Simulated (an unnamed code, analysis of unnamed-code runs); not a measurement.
# H_O (+1) in a 96-atom cell of Li2O (Fm-3m), part 2 of 2

One charge state (+1) of a hydrogen on a lattice site in Li2O (Fm-3m), run in a cell of 96 host atoms with 1 O taken out and 1 H put in.

unnamed code; plane-wave PAW DFT, r2SCAN; relaxation and single points of a defect supercell at fixed charge in a uniform background.

So far: The structure; Relaxing the atoms, r2SCAN.

**3. Single point on the relaxed structure**

Level of this step: plane-wave PAW DFT, r2SCAN; single point of a charged defect supercell on the structure relaxed with r2SCAN (unnamed code).

This run also reports how far each state near the gap is spread.

qp1.point/input.yaml

```yaml
crystal:
  checkpoint: "../qp1.relax_smeared.run"
  host: checkpoint
total_charge: 1
basis:
  ecutwfc: 500
  xc_grid: 2
hamiltonian:
  xc: r2scan
kpoints:
  mp_grid: { grid: [1, 1, 1] }
scf:
  occupations: { method: fermi_dirac, width: 0.01 }
  max_iter: 100
output:
  forces: true
  eigenvalues: true
  charged_corrections:
    epsilon: 2.93
    static_epsilon: 6.74
    defect_position: [0.5, 0.5, 0.5]
  eigenstates: { localisation: true }
  populations: true
  band_densities: [{ bands: [v1, v1] }, { bands: [c1, c1] }]
  write_density: true
  write_potential: true
  volumetric_format: npy
checkpoint:
  read: "../qp1.relax_smeared.run"
  write: "../qp1.point.run"
  compress: false
  write_wavefunctions: false
  write_every: 100000
```

On the command line:

```sh
dft run input.yaml --threads 4 --pin off --max-ram 14131MiB --backend cpu --events-out ev --progress --plain --runs-dir out
```

Numbers of over 12 decimals in the logs are rounded to 6 here.

What it wrote:

```text
[...]
crystal.checkpoint: the structure is that of <dir>, a `relax` run, at its step 5: its result, under r2scan at a charge of 1 e; 96 atoms read, 0 with a starting moment; crystal.structure_sha256 for this input is
[...]
Crystal: 96 atoms, lattice volume = 764.965 Å³
Basis set: ecut = 500 eV, 19549 PW (Γ), exchange–correlation on 144×144×144 points (8 copies of the dense FFT grid, shifted against one another)
Bands: 285, of which v1, the nominal top of the filled ones, is band 189 counted from 1 (188 counted from 0)
Symmetry: 1 space group operations
[...]
k-points: 1
[...]
Stability of the state it starts from, as read at its close in the unpolarized treatment: not read negative (Ritz values of 1 − χ₀K, real part plus size of imaginary part, from 1.0 to 1.3, by its mixing steps under no symmetry)
[...]
SCF iter   1: F=—  HF=-30880.491999 eV  |F-HF|=—  |Δ(HF+E_count)|=         —  Δρ=5.37e-7  dr2=1.47e-9  dr2_τ=3.73e-10  ethr=1.21e-12  ⟨swp⟩=4.0  Hψ=659  notcnv=0
[...]
SCF iter   2: F=-30880.491999 eV  HF=-30880.491999 eV  |F-HF|=3.42e-10  |Δ(HF+E_count)|=  5.53e-10  Δρ=3.05e-7  dr2=5.01e-10  dr2_τ=4.86e-11  ethr=1.00e-12  ⟨swp⟩=5.0  Hψ=933  notcnv=0
SCF 1 converged in 2 iterations: F = -30880.491999 eV  dr2 = 5.01e-10
[...]
SCF converged after 2 iterations
Free energy (F): -30880.491999 eV
[...]
Internal energy: -30880.491999 eV  (E = F + TS)
E sigma→0 (E₀):  -30880.491999 eV
Fermi energy:    5.577616 eV
[...]
--- Forces (eV/Å), atoms counted from 1 ---
  atom   1  Li    -0.00110694    -0.00066814    -0.00069533
  atom   2  Li    -0.00061553     0.00007242    -0.00012667
  [... 1 atom left out ...]
  atom   4  Li    -0.00010127    -0.00008694    -0.00007652
  [... 15 atoms left out ...]
  atom  20  Li    -0.00028249    -0.00000812    -0.00051530
  [... 10 atoms left out ...]
  atom  31  Li    -0.00004238    -0.00020282     0.00005165
  [... 3 atoms left out ...]
  atom  35  O     -0.00074121     0.00000864    -0.00072600
  [... 3 atoms left out ...]
  atom  39  Li     0.00001145    -0.00046783    -0.00018369
  [... 14 atoms left out ...]
  atom  54  Li    -0.00042546    -0.00005345    -0.00003406
  [... 7 atoms left out ...]
  atom  62  Li    -0.00059664    -0.00000991    -0.00039941
  [... 10 atoms left out ...]
  atom  73  Li    -0.00042716    -0.00045847    -0.00003998
  [... 15 atoms left out ...]
  atom  89  Li    -0.00023894    -0.00030879    -0.00052954
  [... 3 atoms left out ...]
  atom  93  H      0.00005114    -0.00005852     0.00046182
  [... 3 atoms left out ...]
  max |Σ_I F_I| component: 3.76e-2 eV/Å
--- Charged-cell corrections in eV (Makov–Payne, q = +1.000 e, ε = 2.930 of the electrons, 6.740 with the ions) ---
[...]
E_corr1          = +0.762334  (monopole, q²α_M/2εL)
  F Makov-Payne    = n/a  (the rows are of the electrons' constant alone; dft place-levels tells what screens the charge)
[...]
--- Band table (eV) ---
[...]
--- Löwdin populations: 96 sites ---
  site symbol       q [e]
     0     Li      2.2593
     1     Li      2.2593
  [... 1 atom left out ...]
     3     Li      2.2659
  [... 15 atoms left out ...]
    19     Li      2.2659
  [... 10 atoms left out ...]
    30     Li      2.2659
  [... 3 atoms left out ...]
    34      O      7.3174
  [... 3 atoms left out ...]
    38     Li      2.2659
  [... 14 atoms left out ...]
    53     Li      2.2659
  [... 7 atoms left out ...]
    61     Li      2.2659
  [... 10 atoms left out ...]
    72     Li      2.2659
  [... 15 atoms left out ...]
    88     Li      2.2659
  [... 3 atoms left out ...]
    92      H      1.5380
  [... 3 atoms left out ...]
  spilling = 0.013229 (of n_electrons = 378.000000)
--- Band densities, each state counted as filled ---
  window                                       electrons  max residual (eV)  cut levels
  bands: [v1, v1]                               2.000000             1.3e-9           1
  bands: [c1, c1]                               2.000000             4.8e-6           0
```

Run time: 7.7 s. Hardware: 4 threads of Arm Neoverse V2, shared host; peak memory 1.2 GiB.

From eigenstates.tsv, first k-point; energies on the run's zero. The participation number counts the atoms that a state is spread over, of 96; bands count from 0.

```
spin  band  energy (eV)  occupation  participation  largest share on  share
both   183        2.306        2.00           13.7                O9   0.20
both   184        2.306        2.00           13.4                O9   0.20
both   185        2.306        2.00           14.2                O9   0.20
both   186        2.656        2.00           37.4               O22   0.04
both   187        2.656        2.00           37.5               O57   0.04
both   188        2.656        2.00           37.3               O10   0.04
both   189        8.492        0.00           86.4              Li20   0.01
both   190        8.507        0.00           86.8               Li7   0.01
both   191        8.507        0.00           86.8               Li8   0.01
both   192        8.930        0.00           19.5               H93   0.14
both   193        8.930        0.00           20.0               H93   0.14
```

Under r2SCAN at the zone centre alone, the highest filled state is spread over 37 of 96 atoms, and the lowest empty one, 5.84 eV above it, is spread over 86 of 96 atoms.

Valence electrons by atom (Löwdin), nearest atoms first, with the excess over far atoms of the same element, which can also hold differences between inequivalent host sites (the log counts sites from 0):

```
atom  distance from the centre (Å)  electrons  excess
 H93                          0.01      1.538       -
 Li4                          2.11      2.266   0.007
Li31                          2.11      2.266   0.007
Li20                          2.12      2.266   0.007
Li39                          2.12      2.266   0.007
Li54                          2.12      2.266   0.007
Li73                          2.12      2.266   0.007
Li62                          2.13      2.266   0.007
```

Smooth density of the highest filled band in the ac plane at fractional y = 0.500, through the centre, with atoms of O and H within 0.45 Å of it.

Ten steps, logarithmic in the rise over the least value, from '_' (0.000 Å⁻³) to '@' (0.065 Å⁻³), each cell a mean:
```
@@%%++::..________..--**%%@@%%++::__________..--**%%
**++--..____________::==****++--..__________..::==**
--::..______......____::------..____......____..::--
....____..::====--..____......____::====--..______..
______..::++####++--..__________..==**##**==..______
______..==##%%@@**--..__________::==%%@@%%**--..____
______::==##%%##++--..__________::==**%%%%**--..____
______..--++**++--::..__________..::==++**==::______
::..____..::--::....____________....::::--::____..::
++==::..____....______________________....____..--==
%%##==::____________________________________..--++##
@@@@**--..__________________________________..==##@@
@@%%++::____________________________________..--**%%
**++--..______________________________________::==**
--::..____..::......______________......::..____::--
..______::======::....__________..::--====--..____..
______..==**%%**==::..__________..--++####++--..____
______::==##@@%%**--..__________::==##%%@@**--..____
______..--**%%%%**--..__________::==##%%##++::..____
________..--++**==::____________..--++**==::..______
::....____..::::::____..::::::____..::::::..____..::
++==::..____________..--++++==::..____________..--==
%%**==::__________..--++%%%%##==::__________..--++##
@@%%++--..________..--**@@@@%%++::__________..==**@@
```
Columns run along a (9.1 Å), rows up along c (9.1 Å). Atoms in or near the plane, at fractional coordinates: O at (0.00, 0.00), O at (0.25, 0.25), O at (0.00, 0.50), O at (0.25, 0.75), O at (0.50, 0.00), O at (0.75, 0.25), H at (0.50, 0.50), O at (0.75, 0.75).

Smooth density of the lowest empty band in the ac plane at fractional y = 0.500, through the centre, with atoms of O and H within 0.45 Å of it.

Values in units of 1e-2 Å⁻³, 13 rows by 16 columns, each cell a mean:
```
0.4 0.0 0.1 0.1 0.1 0.1 0.0 0.2 0.3 0.0 0.1 0.1 0.1 0.1 0.0 0.2
0.1 0.1 0.1 0.1 0.1 0.1 0.1 0.0 0.0 0.0 0.1 0.1 0.1 0.1 0.1 0.1
0.1 0.1 0.1 0.2 0.4 0.1 0.0 0.0 0.0 0.0 0.1 0.3 0.3 0.1 0.1 0.1
0.1 0.1 0.1 0.3 0.7 0.2 0.0 0.0 0.0 0.0 0.1 0.5 0.6 0.1 0.1 0.1
0.1 0.1 0.1 0.1 0.1 0.0 0.0 0.0 0.0 0.0 0.0 0.1 0.1 0.0 0.1 0.1
0.2 0.0 0.0 0.0 0.0 0.0 0.0 0.2 0.3 0.1 0.0 0.0 0.0 0.0 0.0 0.1
0.7 0.1 0.0 0.0 0.0 0.0 0.0 0.6 1.1 0.2 0.0 0.0 0.0 0.0 0.0 0.4
0.1 0.0 0.1 0.0 0.0 0.0 0.0 0.1 0.1 0.0 0.0 0.0 0.0 0.0 0.0 0.0
0.1 0.1 0.1 0.1 0.2 0.1 0.0 0.0 0.0 0.0 0.0 0.1 0.2 0.1 0.1 0.1
0.1 0.1 0.1 0.4 0.8 0.2 0.0 0.0 0.0 0.0 0.1 0.6 0.6 0.1 0.1 0.1
0.1 0.1 0.1 0.1 0.2 0.1 0.0 0.0 0.0 0.0 0.0 0.2 0.2 0.1 0.1 0.1
0.0 0.1 0.1 0.1 0.1 0.1 0.1 0.0 0.0 0.0 0.1 0.1 0.1 0.1 0.1 0.0
0.8 0.1 0.1 0.1 0.1 0.1 0.0 0.3 0.6 0.0 0.1 0.1 0.1 0.1 0.0 0.4
```
Columns run along a (9.1 Å), rows up along c (9.1 Å). Atoms in or near the plane, at fractional coordinates: O at (0.00, 0.00), O at (0.25, 0.25), O at (0.00, 0.50), O at (0.25, 0.75), O at (0.50, 0.00), O at (0.75, 0.25), H at (0.50, 0.50), O at (0.75, 0.75).

Electrostatic potential energy in the ac plane at fractional y = 0.500, through the centre, with atoms of O and H within 0.45 Å of it. With pseudopotentials it is smooth inside the atoms' cores, unlike the true potential.

Ten even steps from '_' (-39 eV) to '@' (8 eV), each cell a mean:
```
__--%%@@@@@@@@@@@@@@@@##..__--%%@@@@@@@@@@@@@@@@##..
**%%@@@@@@@@@@@@@@@@@@@@##**%%@@@@@@@@@@@@@@@@@@@@##
@@@@@@@@@@@@@@@@@@@@@@@@@@@@@@@@@@@@@@@@@@@@@@@@@@@@
@@@@@@@@@@@@@@@@@@@@@@@@@@@@@@@@@@@@@@@@@@@@@@@@@@@@
@@@@@@@@@@**----%%@@@@@@@@@@@@@@@@@@**--==%%@@@@@@@@
@@@@@@@@@@::____++@@@@@@@@@@@@@@@@%%::____++@@@@@@@@
@@@@@@@@@@==__..**@@@@@@@@@@@@@@@@@@--__..**@@@@@@@@
@@@@@@@@@@%%**##@@@@@@@@@@@@@@@@@@@@%%**##@@@@@@@@@@
@@@@@@@@@@@@@@@@@@@@@@@@@@@@@@@@@@@@@@@@@@@@@@@@@@@@
@@@@@@@@@@@@@@@@@@@@@@@@@@@@@@@@@@@@@@@@@@@@@@@@@@@@
::**@@@@@@@@@@@@@@@@@@@@%%##@@@@@@@@@@@@@@@@@@@@%%==
__::%%@@@@@@@@@@@@@@@@@@==__##@@@@@@@@@@@@@@@@@@**__
__--%%@@@@@@@@@@@@@@@@@@**==%%@@@@@@@@@@@@@@@@@@##..
**%%@@@@@@@@@@@@@@@@@@@@@@@@@@@@@@@@@@@@@@@@@@@@@@##
@@@@@@@@@@@@@@@@@@@@@@@@@@@@@@@@@@@@@@@@@@@@@@@@@@@@
@@@@@@@@@@@@@@@@@@@@@@@@@@@@@@@@@@@@@@@@@@@@@@@@@@@@
@@@@@@@@@@**::--##@@@@@@@@@@@@@@@@@@++::--%%@@@@@@@@
@@@@@@@@@@::____++@@@@@@@@@@@@@@@@%%::____++@@@@@@@@
@@@@@@@@@@==....**@@@@@@@@@@@@@@@@@@--__..##@@@@@@@@
@@@@@@@@@@%%####@@@@@@@@@@@@@@@@@@@@%%####@@@@@@@@@@
@@@@@@@@@@@@@@@@@@@@@@@@@@@@@@@@@@@@@@@@@@@@@@@@@@@@
@@@@@@@@@@@@@@@@@@@@@@@@@@@@@@@@@@@@@@@@@@@@@@@@@@@@
::**@@@@@@@@@@@@@@@@@@%%==::**@@@@@@@@@@@@@@@@@@%%==
__::%%@@@@@@@@@@@@@@@@**____::%%@@@@@@@@@@@@@@@@**__
```
Columns run along a (9.1 Å; values clipped at the 3rd and 97th percentile), rows up along c (9.1 Å). Atoms in or near the plane, at fractional coordinates: O at (0.00, 0.00), O at (0.25, 0.25), O at (0.00, 0.50), O at (0.25, 0.75), O at (0.50, 0.00), O at (0.75, 0.25), H at (0.50, 0.50), O at (0.75, 0.75).

From the caveats of place-levels on the r2SCAN run of this state at the zone centre alone, each cut to its opening words:

- charge +1: it parts from the run at its places by a charge that spreads by about 4.4 Å along one vector (1.6 Å or more is wide), by its potential at epsilon 2.93, taken [...]
- charge +1: its only k-point is the zone centre, where a defect's energies can be off by tenths of an eV or more

**4. Summary of results**

```
charge                                                                 : +1
total moment                                                           : none, the run has no spin polarisation
energy gained in the first finished relaxation of this state as set up : 1.79 eV, from the randomly displaced start
largest displacement from the ideal sites                              : 0.14 Å
neighbours of H93                                                      : Li 2.12, Li 2.12, Li 2.12, Li 2.12, Li 2.12, Li 2.12, Li 2.12, Li 2.12 Å
move of H93 off its site                                               : 0.00 Å
highest filled state at the first k-point                              : spread over 37 of 96 atoms
lowest empty state at the first k-point                                : 5.84 eV above it, spread over 86 of 96 atoms
```

In words: At charge +1 the cell relaxes by 1.79 eV from its start (a figure that depends in part on that start) in its first finished relaxation; after the last one (r2SCAN) atoms stand up to 0.14 Å from the ideal sites; at the first k-point the highest filled state is spread over 37 of 96 atoms and the lowest empty one lies 5.84 eV above it. place-levels (r2SCAN) holds charge +1 at 0 μB, and puts (+1/0) at 4.99 eV above the valence top, with a gap of 5.77 eV. The energy fell by 1.787 eV from the randomly displaced start; against the sites as typed, Li62 ends farthest off, by 0.14 Å, once the mean shift is taken out. Against a neutral run at the same places, place-levels reads the difference in charge as wide (4.42 Å where it is widest against the cell, wide from 1.58 Å); the carrier so read can be that of either run. What this leaves open: sampling at the zone centre alone can move energies of charged and open-shell states by tenths of an eV or more in cells of this size; r2SCAN makes the gap too small and tends to spread out bound carriers.

[Logs are printed without paths, hosts, clocks, repeated set-up lines and the standing remarks that a program may print on its own settings, such as how far it seeks lower states.]

[Hosts, paths, dates, database ids (printed as entryN), source tags and the programs' standing remarks are cut or masked in the printed files.]

[A defect's name tells the site on which it was built; relaxed atoms can leave that site.]

[For some hosts the program warned that the k-mesh of the response run may be too coarse for force constants and the static dielectric constant; such warnings are not shown here.]
